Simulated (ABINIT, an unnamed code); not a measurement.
# BP (F-43m): elastic constants by linear response, part 3 of 3

Wanted: the second derivatives of the energy of BP (F-43m) by strain, field and displacement.

ABINIT 10.8.3; DFT LDA, scalar-relativistic, plane waves, PseudoDojo norm-conserving pseudopotentials.

So far. Step 5 (Linear response at Γ): The acoustic modes at Γ come out as far as 0.2 cm⁻¹ from zero, where they should vanish, a small numerical error; the Born charges miss their sum rule by 1.3e-4 e, which is good. Step 6 (Modes with the sum rule): The rule moves no optical mode by more than 0.1 cm⁻¹.

## Step 8: Cross-check with the unnamed code

The same cell, potentials and cutoff go through another code, on another k mesh. Its k mesh is centred on Γ.

This step: DFT LDA, scalar-relativistic, plane waves, PseudoDojo norm-conserving pseudopotentials (unnamed code).

input.yaml reads:

```yaml
crystal:
  lattice:
    - [0.0, 2.2436141376, 2.2436141376]
    - [2.2436141376, 0.0, 2.2436141376]
    - [2.2436141376, 2.2436141376, 0.0]
  atoms:
    - { symbol: B, position: [0.0, 0.0, 0.0] }
    - { symbol: P, position: [0.25, 0.25, 0.25] }
kpoints:
  mp_grid: { grid: [12, 12, 12] }
hamiltonian:
  xc: lda
  pseudopotentials: { kind: nc, accuracy: standard }
scf:
  occupations: { method: fixed }
output:
  eigenvalues: true
basis:
  ecutwfc: 1142.878
phonons:
  method: dfpt
  dielectric: true
  rigid_motions: translations
```

Command:

```sh
$ dft run input.yaml --threads 4 --pin off --max-ram 8192MiB --backend cpu --events-out ev --progress --plain --runs-dir out
```

What it wrote:

```text
Engine: dft, x86_64-unknown-linux-gnu
Pseudopotentials: kind: nc
Pseudopotential: B, nc, valence charge 3, recommended cutoff 1034.032677 eV (normal), B.nc.paw (PseudoDojo's, or run here from an input of PseudoDojo's; its table is named by hamiltonian.pseudopotentials.accuracy)
Pseudopotential: P, nc, valence charge 5, recommended cutoff 653.07327 eV (normal), P.nc.paw (PseudoDojo's, or run here from an input of PseudoDojo's; its table is named by hamiltonian.pseudopotentials.accuracy)
Functional definition: SPW92
  exchange = slater_x
  correlation = pw_c
Crystal: 2 atoms, lattice volume = 22.588 Å³
Basis set: ecut = 1142.878 eV, 1989 PW (Γ), exchange–correlation on 72×72×72 points (8 copies of the dense FFT grid, shifted against one another)
Bands: 8, of which v1, the nominal top of the filled ones, is band 4 counted from 1 (3 counted from 0)
Symmetry: 24 space group operations
k-points: 280 of 1728 (irreducible under 4 space group operations, time reversal used)
Non-local potential: B, projectors of the file, l = 0: 2, l = 1: 2
Non-local potential: P, projectors of the file, l = 0: 2, l = 1: 2, l = 2: 2
Initial density: superposition of atomic densities (chi_scale 0.1, normalization cell, long waves kept (reshape's long-wave potential 0.00 eV rms))
Initial wavefunctions: pseudopotential atomic-orbital guess
Functional: x = slater, c = lda
SCF iter   1: F=—  HF=-271.537112 eV  |F-HF|=—  |Δ(HF+E_count)|=         —  Δρ=1.00e-1  dr2=2.55e0  ethr=3.10e-3  ⟨swp⟩=4.2  Hψ=16224  notcnv=0  defer=490
preconditioner: auto → none  [insulator: Δε(μ)=2.045 eV  Ē_g=13.158 eV  n_scr=0 (ndim 8)  ℏωp=22.1 eV  f_vac=0.000  ε∞_Penn≈3.8]
SCF iter   2: F=—  HF=-270.696454 eV  |F-HF|=—  |Δ(HF+E_count)|=   8.41e-1  Δρ=3.09e-2  dr2=1.61e-1  ethr=3.10e-3  ⟨swp⟩=3.1  Hψ=6744  notcnv=0  defer=481
SCF iter   3: F=—  HF=-270.650266 eV  |F-HF|=—  |Δ(HF+E_count)|=   4.62e-2  Δρ=1.19e-2  dr2=1.92e-2  ethr=2.01e-3  ⟨swp⟩=3.0  Hψ=3926  notcnv=0  defer=535
SCF iter   4: F=—  HF=-270.645453 eV  |F-HF|=—  |Δ(HF+E_count)|=   4.81e-3  Δρ=1.53e-3  dr2=2.34e-4  ethr=2.40e-4  ⟨swp⟩=3.1  Hψ=3712  notcnv=0  defer=541
SCF iter   5: F=—  HF=-270.645433 eV  |F-HF|=—  |Δ(HF+E_count)|=   1.99e-5  Δρ=7.79e-5  dr2=8.45e-7  ethr=2.93e-6  ⟨swp⟩=1.8  Hψ=2631  notcnv=0  defer=541
SCF iter   6: F=—  HF=-270.645433 eV  |F-HF|=—  |Δ(HF+E_count)|=   3.24e-7  Δρ=9.98e-6  dr2=9.67e-9  ethr=1.06e-8  ⟨swp⟩=2.7  Hψ=3276  notcnv=0  defer=316
SCF iter   7: F=—  HF=-270.645433 eV  |F-HF|=—  |Δ(HF+E_count)|=  6.05e-10  Δρ=9.24e-7  dr2=2.46e-10  ethr=1.21e-10  ⟨swp⟩=2.5  Hψ=3364  notcnv=0  defer=316
SCF iter   8: F=-270.645433 eV  HF=-270.645433 eV  |F-HF|=1.19e-12  |Δ(HF+E_count)|=  1.03e-10  Δρ=9.48e-8  dr2=2.13e-12  ethr=1.25e-12  ⟨swp⟩=9.0  Hψ=17056  notcnv=0
SCF 1 converged in 8 iterations: F = -270.645433 eV  dr2 = 2.13e-12
NSCF: frozen V_eff on 1 k-points
DFPT response loops at Γ: preconditioner auto → none (the input reference at scf.mixing.eps_inf says where Resta's filter doesn't serve); β = 0.50; Broyden in place of MSR1
── the response to a field inside a basis, on 12×12×12 k-points: an SCF that follows is theirs, and a resumed run solves both again ──
Bands: 5, of which v1, the nominal top of the filled ones, is band 4 counted from 1 (3 counted from 0)
k-points: 182 of 1728 (irreducible under 6 space group operations, time reversal used)
Initial density: handed on by an earlier stage of this run
Initial wavefunctions: pseudopotential atomic-orbital guess (no wavefunctions were taken with the density)
Eigensolver: Dense (182 Hₖ)
SCF iter   1: F=—  HF=-270.644927 eV  |F-HF|=—  |Δ(HF+E_count)|=         —  Δρ=3.28e-5  dr2=4.23e-8  ethr=1.00e-1
preconditioner: auto → none  [insulator: Δε(μ)=1.328 eV  Ē_g=9.971 eV  n_scr=0 (ndim 8)  ℏωp=22.1 eV  f_vac=0.000  ε∞_Penn≈5.9]
SCF iter   2: F=-270.644927 eV  HF=-270.644927 eV  |F-HF|=1.78e-8  |Δ(HF+E_count)|=   5.23e-8  Δρ=1.65e-5  dr2=1.04e-8  ethr=5.28e-10
SCF 1 converged in 2 iterations: F = -270.644927 eV  dr2 = 1.04e-8
DFPT response loops at Γ: mixed as the last ones told, above
SCF converged after 8 iterations
Free energy (F): -270.645433 eV
Harris-Foulkes:  -270.645433 eV  (|F-HF|=1.19e-12)
Internal energy: -270.645433 eV  (E = F + TS)
E sigma→0 (E₀):  -270.645433 eV
Fermi energy:    9.482108 eV
--- Per-component energies (eV) ---
  E_band       = 23.123451
  E_kinetic    = 128.758735
  E_local      = -65.616280  (includes V_loc(G=0)·N_el)
  E_nonlocal   = 29.222975
  E_hartree    = 16.686011
  E_xc         = -90.975100
  E_vxc        = -102.613991  (∫ρ·V_xc dr)
  E_ewald      = -288.721774
  E_smearing   = -0.000000  (= −TS)
  E_closure    = 0.000000  (closes the sum)
  Σ components = -270.645433   (vs F -270.645433, Δ=0.00e0)
--- Band table (eV; the first three rows and the last of 280) ---
  k-point 0: bands = ["-6.2157", "9.4821", "9.4821", "9.4821", "12.9240", "12.9240", "12.9240", "17.3412"]
  k-point 1: bands = ["-6.0871", "8.5137", "9.2636", "9.2636", "13.2257", "13.2257", "13.2874", "17.6797"]
  k-point 2: bands = ["-5.7044", "6.6104", "8.8035", "8.8035", "13.5972", "13.8427", "13.8427", "18.4931"]
  k-point 279: bands = ["-0.9037", "1.4092", "3.6060", "3.8018", "14.7272", "16.2321", "16.8518", "17.1311"]
--- Phonons (Γ-DFPT): 2 representative perturbations + reference, on 280 of 1728 k-points (Σ response iterations 6) ---
  k mesh reduced under 4 symmetry operations, with k and −k counted as one. Each operation leaves every solved perturbation unchanged. A smaller set is not considered because the run solves the response to a homogeneous field
  ASR residual: 5.952e-5 → 0.000e0 eV/Å²; symmetrization residual: 1.250e-6 eV/Å²
  ASR residual per site (eV/Å²): 5.95e-5 3.76e-5
  Γ frequencies (cm⁻¹): 0.00 0.00 0.00 821.10 821.10 821.10
  ε∞ (high-frequency dielectric tensor):
        9.137286    -0.000000    -0.000000
       -0.000000     9.137286     0.000000
       -0.000000     0.000000     9.137286
  ε⁰ (static dielectric tensor: ions relaxed, cell fixed):
        9.303995    -0.000000    -0.000000
       -0.000000     9.303995     0.000000
       -0.000000     0.000000     9.303995
  ε⁰ − ε∞ (ionic part):
        0.166709     0.000000     0.000000
        0.000000     0.166709     0.000000
        0.000000     0.000000     0.166709
  softest optical mode at Γ: 821.10 cm⁻¹; the repairs (sum rule, projections) moved no ω² at Γ by more than (1.30 cm⁻¹)²
  Born effective charges Z* (e; rows j = field, columns β = displacement):
    site 0:
        -0.64299    0.00000   -0.00000
        -0.00000   -0.64299    0.00000
         0.00000   -0.00000   -0.64299
    site 1:
         0.64299   -0.00000    0.00000
         0.00000    0.64299   -0.00000
        -0.00000    0.00000    0.64299
  Z* charge neutrality: 1.256e-4 e pre-enforcement
  solved inside a basis spanned on kpoints, on 12×12×12 k-points, its susceptibility summed on 16×16×16: ε∞ is read to err by 2.5e-2, Z* by 5.4e-3 e (field_mesh: kpoints solves on kpoints); Z* is corrected for what the basis lacks
  optical modes at Γ without the LO–TO term, one row a degenerate level:
      ω (cm⁻¹)  modes    IR ((D/Å)²/amu)
        821.10      3             3.5709
  optical modes at Γ + LO–TO along q̂ = [1.0000, 0.0000, 0.0000]:
      ω (cm⁻¹)  modes    IR ((D/Å)²/amu)
        821.10      2             2.3806
        828.55      1             1.1903
  optical modes at Γ + LO–TO along q̂ = [0.0000, 1.0000, 0.0000]:
      ω (cm⁻¹)  modes    IR ((D/Å)²/amu)
        821.10      2             2.3806
        828.55      1             1.1903
  optical modes at Γ + LO–TO along q̂ = [0.0000, 0.0000, 1.0000]:
      ω (cm⁻¹)  modes    IR ((D/Å)²/amu)
        821.10      2             2.3806
        828.55      1             1.1903
```

It took 24 s on 4 threads of Intel Xeon at 2.70GHz, shared host; peak memory 0.92 GiB; 87 s of CPU time.

Read from the output:

| Property | Result |
| --- | --- |
| sum-rule residual before enforcement | 5.95e-5 eV/Å² |
| miss of the charge sum rule | 1.26e-4 e |
| estimated error of the dielectric tensor | 0.02534 |
| estimated error of the Born charges | 0.005436 e |
| mean high-frequency dielectric constant | 9.137 |
| largest Born charge in size (third of the trace) | 0.643 e |
| mean static dielectric constant | 9.304 |

Transverse modes. Lines of the infrared spectrum (strongest = 100):

| position (cm⁻¹) | label | IR intensity ((D/Å)²/amu), degenerate modes summed, relative |
| --- | --- | --- |
| 821 | T2 | 100 |

## Step 9: Side by side: ABINIT PseudoDojo and the unnamed code, PseudoDojo

Numbers from this step:

```
root-mean-square difference : 0.04 cm⁻¹
largest difference          : 0.04 cm⁻¹
```

Frequencies side by side, by row:

| q (reciprocal lattice) | mode | ABINIT PseudoDojo (cm⁻¹) | unnamed code, PseudoDojo (cm⁻¹) |
| --- | --- | --- | --- |
| 0 0 0 | 1 | 0 | 0 |
| 0 0 0 | 2 | 0 | 0 |
| 0 0 0 | 3 | 0 | 0 |
| 0 0 0 | 4 | 821.1 | 821.1 |
| 0 0 0 | 5 | 821.1 | 821.1 |
| 0 0 0 | 6 | 821.1 | 821.1 |

The two runs side by side. Further quantities:

| quantity | ABINIT PseudoDojo | unnamed code, PseudoDojo |
| --- | --- | --- |
| mean ε∞ | 9.135 | 9.137 |
| largest Born charge in size (e; the first before, the second after the charge sum rule) | 0.643 | 0.643 |
| summed IR intensity ((D/Å)²/amu) | 3.573 | 3.571 |

At the zone centre the largest difference (acoustic modes at Γ apart) is 0.005 % of the highest mode.

## Step 10: Finite strains in the unnamed code

Finite strains of the cell give the same constants by another road.

input.yaml, as its differences from that of step 8:

```diff
@@ -16,2 +16,4 @@
 output:
+  forces: true
+  stress: true
   eigenvalues: true
@@ -19,5 +21,3 @@
   ecutwfc: 1142.878
-phonons:
-  method: dfpt
-  dielectric: true
-  rigid_motions: translations
+elastic:
+  mode: relaxed_ion
```

What it wrote:

```text
[...]
Crystal: 2 atoms, lattice volume = 22.588 Å³
Basis set: ecut = 1142.878 eV, 1989 PW (Γ)
Bands: 8, of which v1, the nominal top of the filled ones, is band 4 counted from 1 (3 counted from 0)
Symmetry: 24 space group operations
[...]
k-points: 72 of 1728 (time reversal used)
[...]
SCF iter   1: F=—  HF=-271.537117 eV  |F-HF|=—  |Δ(HF+E_count)|=         —  Δρ=1.00e-1  dr2=2.55e0  ethr=3.10e-3  ⟨swp⟩=4.2  Hψ=4189  notcnv=0  defer=120
[...]
SCF iter   9: F=-270.645433 eV  HF=-270.645433 eV  |F-HF|=1.71e-13  |Δ(HF+E_count)|=  9.09e-13  Δρ=1.16e-8  dr2=2.99e-14  ethr=1.00e-12  ⟨swp⟩=7.4  Hψ=3968  notcnv=0
SCF 1 converged in 9 iterations: F = -270.645433 eV  dr2 = 2.99e-14
Crystal: 2 atoms, lattice volume = 22.497 Å³
Basis set: ecut = 1142.878 eV, 1981 PW (Γ)
Symmetry: 8 space group operations
k-points: 163 of 1728 (time reversal used)
[...]
iter 1 solved again at ethr=2.37e-6 eV; its pass at ethr=3.10e-3 eV (dr2=1.90e-4 eV) is discarded
[...]
SCF iter   7: F=-270.645031 eV  HF=-270.645031 eV  |F-HF|=0.00e0  |Δ(HF+E_count)|=    0.00e0  Δρ=9.21e-9  dr2=2.24e-14  ethr=1.00e-12  ⟨swp⟩=5.2  Hψ=4449  notcnv=0
SCF 2 converged in 7 iterations: F = -270.645031 eV  dr2 = 2.24e-14
Crystal: 2 atoms, lattice volume = 22.678 Å³
[...]
SCF iter   5: F=-270.645027 eV  HF=-270.645027 eV  |F-HF|=5.68e-14  |Δ(HF+E_count)|=  1.19e-12  Δρ=2.53e-9  dr2=9.42e-16  ethr=1.00e-12  ⟨swp⟩=4.0  Hψ=5078  notcnv=0
SCF 3 converged in 5 iterations: F = -270.645027 eV  dr2 = 9.42e-16
Crystal: 2 atoms, lattice volume = 22.633 Å³
SCF iter   1: F=—  HF=-270.645330 eV  |F-HF|=—  |Δ(HF+E_count)|=         —  Δρ=1.26e-7  dr2=1.27e-13  ethr=1.00e-12  ⟨swp⟩=7.3  Hψ=10048  notcnv=0  defer=269
[...]
SCF iter   2: F=-270.645330 eV  HF=-270.645330 eV  |F-HF|=4.55e-13  |Δ(HF+E_count)|=  1.42e-12  Δρ=6.32e-8  dr2=2.94e-14  ethr=1.00e-12  ⟨swp⟩=3.1  Hψ=6461  notcnv=0
SCF 4 converged in 2 iterations: F = -270.645330 eV  dr2 = 2.94e-14
Crystal: 2 atoms, lattice volume = 22.543 Å³
SCF iter   1: F=—  HF=-270.645334 eV  |F-HF|=—  |Δ(HF+E_count)|=         —  Δρ=1.19e-7  dr2=1.54e-13  ethr=1.00e-12  ⟨swp⟩=8.5  Hψ=10140  notcnv=0  defer=187
[...]
SCF iter   2: F=-270.645334 eV  HF=-270.645334 eV  |F-HF|=2.27e-13  |Δ(HF+E_count)|=  1.14e-12  Δρ=5.94e-8  dr2=3.15e-14  ethr=1.00e-12  ⟨swp⟩=3.1  Hψ=6488  notcnv=0
SCF 5 converged in 2 iterations: F = -270.645334 eV  dr2 = 3.15e-14
Symmetry: 4 space group operations
k-points: 280 of 1728 (time reversal used)
[...]
SCF iter   8: F=-270.645186 eV  HF=-270.645186 eV  |F-HF|=1.71e-13  |Δ(HF+E_count)|=  2.27e-13  Δρ=1.05e-8  dr2=8.14e-15  ethr=1.00e-12  ⟨swp⟩=4.5  Hψ=6979  notcnv=0
SCF 6 converged in 8 iterations: F = -270.645186 eV  dr2 = 8.14e-15
relax step   1: F+E_penalty+E_count = -270.64518590 eV  Δ(F+E_penalty+E_count) = +0.000e0 eV  max|allowed force component| = 3.255e-2 eV/Å  Δτ_max = 0.0000 Å  (8 SCF iters, accepted)
[...]
SCF iter   6: F=-270.645205 eV  HF=-270.645205 eV  |F-HF|=5.68e-14  |Δ(HF+E_count)|=  6.25e-13  Δρ=1.71e-8  dr2=1.77e-14  ethr=1.00e-12  ⟨swp⟩=3.3  Hψ=9059  notcnv=0
SCF 7 converged in 6 iterations: F = -270.645205 eV  dr2 = 1.77e-14
relax step   2: F+E_penalty+E_count = -270.64520543 eV  Δ(F+E_penalty+E_count) = -1.953e-5 eV  max|allowed force component| = 1.685e-2 eV/Å  Δτ_max = 0.0004 Å  (6 SCF iters, accepted)
SCF iter   1: F=—  HF=-270.645213 eV  |F-HF|=—  |Δ(HF+E_count)|=         —  Δρ=8.47e-5  dr2=1.10e-6  ethr=1.39e-7  ⟨swp⟩=4.0  Hψ=12882  notcnv=0  defer=558
[...]
SCF iter   6: F=-270.645213 eV  HF=-270.645213 eV  |F-HF|=1.14e-13  |Δ(HF+E_count)|=  7.39e-13  Δρ=2.45e-8  dr2=6.92e-14  ethr=1.00e-12  ⟨swp⟩=3.8  Hψ=9350  notcnv=0
SCF 8 converged in 6 iterations: F = -270.645213 eV  dr2 = 6.92e-14
relax step   3: F+E_penalty+E_count = -270.64521257 eV  Δ(F+E_penalty+E_count) = -7.142e-6 eV  max|allowed force component| = 2.646e-8 eV/Å  Δτ_max = 0.0004 Å  (6 SCF iters, accepted)
[...]
relax step   1: F+E_penalty+E_count = -270.64537132 eV  Δ(F+E_penalty+E_count) = +0.000e0 eV  max|allowed force component| = 1.628e-2 eV/Å  Δτ_max = 0.0000 Å  (7 SCF iters, accepted)
[...]
relax step   2: F+E_penalty+E_count = -270.64537798 eV  Δ(F+E_penalty+E_count) = -6.667e-6 eV  max|allowed force component| = 4.233e-7 eV/Å  Δτ_max = 0.0004 Å  (6 SCF iters, accepted)
[...]
relax step   1: F+E_penalty+E_count = -270.64537132 eV  Δ(F+E_penalty+E_count) = +0.000e0 eV  max|allowed force component| = 1.628e-2 eV/Å  Δτ_max = 0.0000 Å  (7 SCF iters, accepted)
[...]
relax step   2: F+E_penalty+E_count = -270.64537798 eV  Δ(F+E_penalty+E_count) = -6.667e-6 eV  max|allowed force component| = 5.036e-10 eV/Å  Δτ_max = 0.0004 Å  (6 SCF iters, accepted)
[...]
relax step   1: F+E_penalty+E_count = -270.64518590 eV  Δ(F+E_penalty+E_count) = +0.000e0 eV  max|allowed force component| = 3.255e-2 eV/Å  Δτ_max = 0.0000 Å  (8 SCF iters, accepted)
[...]
SCF iter   6: F=-270.645213 eV  HF=-270.645213 eV  |F-HF|=1.71e-13  |Δ(HF+E_count)|=  2.16e-12  Δρ=3.52e-8  dr2=7.55e-14  ethr=1.00e-12  ⟨swp⟩=4.0  Hψ=9568  notcnv=0
SCF 17 converged in 6 iterations: F = -270.645213 eV  dr2 = 7.55e-14
relax step   2: F+E_penalty+E_count = -270.64521257 eV  Δ(F+E_penalty+E_count) = -2.667e-5 eV  max|allowed force component| = 5.974e-7 eV/Å  Δτ_max = 0.0008 Å  (6 SCF iters, accepted)
[...]
SCF iter   2: F=-270.645213 eV  HF=-270.645213 eV  |F-HF|=0.00e0  |Δ(HF+E_count)|=    0.00e0  Δρ=1.73e-8  dr2=1.68e-14  ethr=1.00e-12  ⟨swp⟩=4.6  Hψ=6948  notcnv=0
SCF 18 converged in 2 iterations: F = -270.645213 eV  dr2 = 1.68e-14
SCF converged after 9 iterations
Free energy (F): -270.645433 eV
[...]
Internal energy: -270.645433 eV  (E = F + TS)
E sigma→0 (E₀):  -270.645433 eV
Fermi energy:    9.482110 eV
[...]
--- Stress (GPa, compression-positive) ---
       -0.005889       0.000000      -0.000000
        0.000000      -0.005889       0.000000
       -0.000000       0.000000      -0.005889
  P = ⅓ Tr σ = -0.0059 GPa (-0.059 kbar)
--- Band table (eV; the first three rows and the last of 72) ---
[...]
--- Elastic constants: 2 strain directions × 4 members + reference (group order 24) ---
  dense FFT box of the reference and of every strained cell: 36×36×36
  strains applied: 11, 23; error gains: componentwise 1.00 (the most a stress slope's error grows in a printed constant), spectral 1.73 (1 for all six strains in a standard setting)
  C = ∂σ_k/∂η_j (tension-positive GPa; Voigt order 11 22 33 23 13 12):
       358.463     82.845     82.845     -0.000     -0.000     -0.000
        82.845    358.463     82.845      0.000      0.000     -0.000
        82.845     82.845    358.463      0.000     -0.000      0.000
        -0.000      0.000      0.000    195.501     -0.000     -0.000
        -0.000     -0.000      0.000     -0.000    195.501      0.000
        -0.000      0.000      0.000      0.000      0.000    195.501
  reference stress σ⁰ (GPa):      0.006      0.006      0.006     -0.000      0.000     -0.000
  C* (energy form; C + prestress term) asymmetry max|C*_kj − C*_jk| = 1.421e-14 GPa — a small one proves nothing (zero by symmetry where the batch's group is 432, −43m or m−3m); a large one is finite-difference/SCF noise where every solve meets its electron count
  moduli (Voigt/Reuss/Hill, GPa): K = 174.72/174.72/174.72   G = 172.42/167.46/169.94   E = 385.00   ν = 0.133
  mechanically stable: yes (min eigenvalue of sym C = 195.50 GPa)
  strain η (Voigt 11):  stress-route row diagonal C_11 = 358.46 GPa, energy-path curvature d²(F+E_count+ΔE)/dδ²/Ω₀ = 358.46 GPa
    cells at ±δ against ±2δ: C31 82.85 and 82.86 GPa, apart by 0.00 % of the column's largest entry
         δ    σ_11 (GPa)             F (eV)   n_scf  n_hpsi   n_pw
    -4.000e-3      -1.4340        -270.6450312       7   24996   1992   relax 0 steps, max|allowed force component| 4.86e-17 eV/Å
    -2.000e-3      -0.7126        -270.6453337       2   18023   1996   relax 0 steps, max|allowed force component| 2.78e-17 eV/Å
     2.000e-3       0.7213        -270.6453304       2   17897   2012   relax 0 steps, max|allowed force component| 6.59e-17 eV/Å
     4.000e-3       1.4337        -270.6450267       5   21992   2028   relax 0 steps, max|allowed force component| 7.98e-17 eV/Å
[...]
δ    σ_23 (GPa)             F (eV)   n_scf  n_hpsi   n_pw
    -4.000e-3      -0.7820        -270.6452126       2   26061   2000   relax 3 steps, max|allowed force component| 2.65e-8 eV/Å
    -2.000e-3      -0.3910        -270.6453780       2   26130   2002   relax 2 steps, max|allowed force component| 4.23e-7 eV/Å
     2.000e-3       0.3910        -270.6453780       2   26113   2002   relax 2 steps, max|allowed force component| 5.04e-10 eV/Å
     4.000e-3       0.7820        -270.6452126       2   25901   2000   relax 2 steps, max|allowed force component| 5.97e-7 eV/Å
```

The job ended after 49 s (4 threads; peak memory 0.57 GiB; 3 min of CPU time).

Read from the output:

```
pressure : -0.005889 GPa
```

The Voigt bulk modulus by finite strains is 174.7 GPa.

## Step 11: The two compared

The two runs side by side. Further quantities:

| quantity | ABINIT | unnamed code |
| --- | --- | --- |
| C11 (GPa) | 358.5 | 358.5 |
| C12 (GPa) | 82.85 | 82.84 |
| C13 (GPa) | 82.85 | 82.84 |
| C22 (GPa) | 358.5 | 358.5 |
| C23 (GPa) | 82.85 | 82.84 |
| C33 (GPa) | 358.5 | 358.5 |
| C44 (GPa) | 195.5 | 195.5 |
| C55 (GPa) | 195.5 | 195.5 |
| C66 (GPa) | 195.5 | 195.5 |

## Step 12: What came out

- space group after relaxation: F-43m
- volume per atom: 11.3 Å³
- highest optical zone-centre mode (no LO-TO term): 821.1 cm⁻¹
- highest mode moved by the LO-TO term: 828.5 cm⁻¹
- mean high-frequency dielectric constant: 9.14
- largest Born charge in size (third of the trace): 0.643 e
- mean static dielectric constant: 9.30
- C11, C33, C44, C12 (relaxed ions): 358.5, 358.5, 195.5, 82.85 GPa
- imaginary optical modes at the zone centre (no q mesh in this session): none
- largest difference from the unnamed code, PseudoDojo: 0.04 cm⁻¹

BP (F-43m) has a bulk modulus of 174.7 GPa (Voigt mean, relaxed ions). Its largest piezoelectric constant is 0.11 C/m² in size. At the LDA level the optical modes of BP (F-43m) at the zone centre (no LO-TO term) lie at 821 cm⁻¹. Along the directions run, the highest mode that the macroscopic field moves lies at 829 cm⁻¹. Lattice motion raises the mean dielectric constant from 9.135 to 9.302. Letting the ions relax under strain lowers the stiffness by up to 24 GPa. Strain response and finite strains agree within 0.0 % of the largest constant. The Lyddane-Sachs-Teller relation holds: (ωLO/ωTO)² is 1.02 and ε₀/ε∞ is 1.02. ABINIT PseudoDojo and the unnamed code, PseudoDojo agree to 0.04 cm⁻¹ (0.005 % of the highest mode compared) on all solved modes but the acoustic ones at Γ, without the LO-TO term. These are harmonic frequencies at zero temperature: anharmonic shifts and linewidths and thermal expansion are left out.

Comparison with the measured values:

| quantity | measured | LDA PseudoDojo norm-conserving, ABINIT | LDA PseudoDojo norm-conserving |
| --- | --- | --- | --- |
| lattice constant a (Å) | 4.5383 | 4.487 (-1.1 %) | - |
| Raman mode, TO at Gamma (T2), ambient … (cm⁻¹) | 794 | 821 (+3.4 %) | 821 (+3.4 %) |

Measured values from arxiv:1906.04101 (2019) and arxiv:1505.05714 (2015).

Verdict: The lattice constant a is off by -1.1 %: fair agreement. The Raman mode is off by +3.4 % at LDA PseudoDojo norm-conserving, ABINIT: fair agreement. The grades are ours: good and fair within 0.7 and 1.5 % for the lattice constant a and 3 and 7 % for the Raman mode. For lattice constants and Raman mode the calculation has a static lattice, without zero-point motion or thermal expansion (measured at up to 300 K).

[Host names and launcher messages were left out of these logs when they were recorded.]

[Logs are printed without paths, hosts, clocks, repeated set-up lines and the standing remarks that a program may print on its own settings, such as how far it seeks lower states.]

[Hosts, paths, dates, database ids (printed as entryN), source tags and the programs' standing remarks are cut or masked in the printed files.]
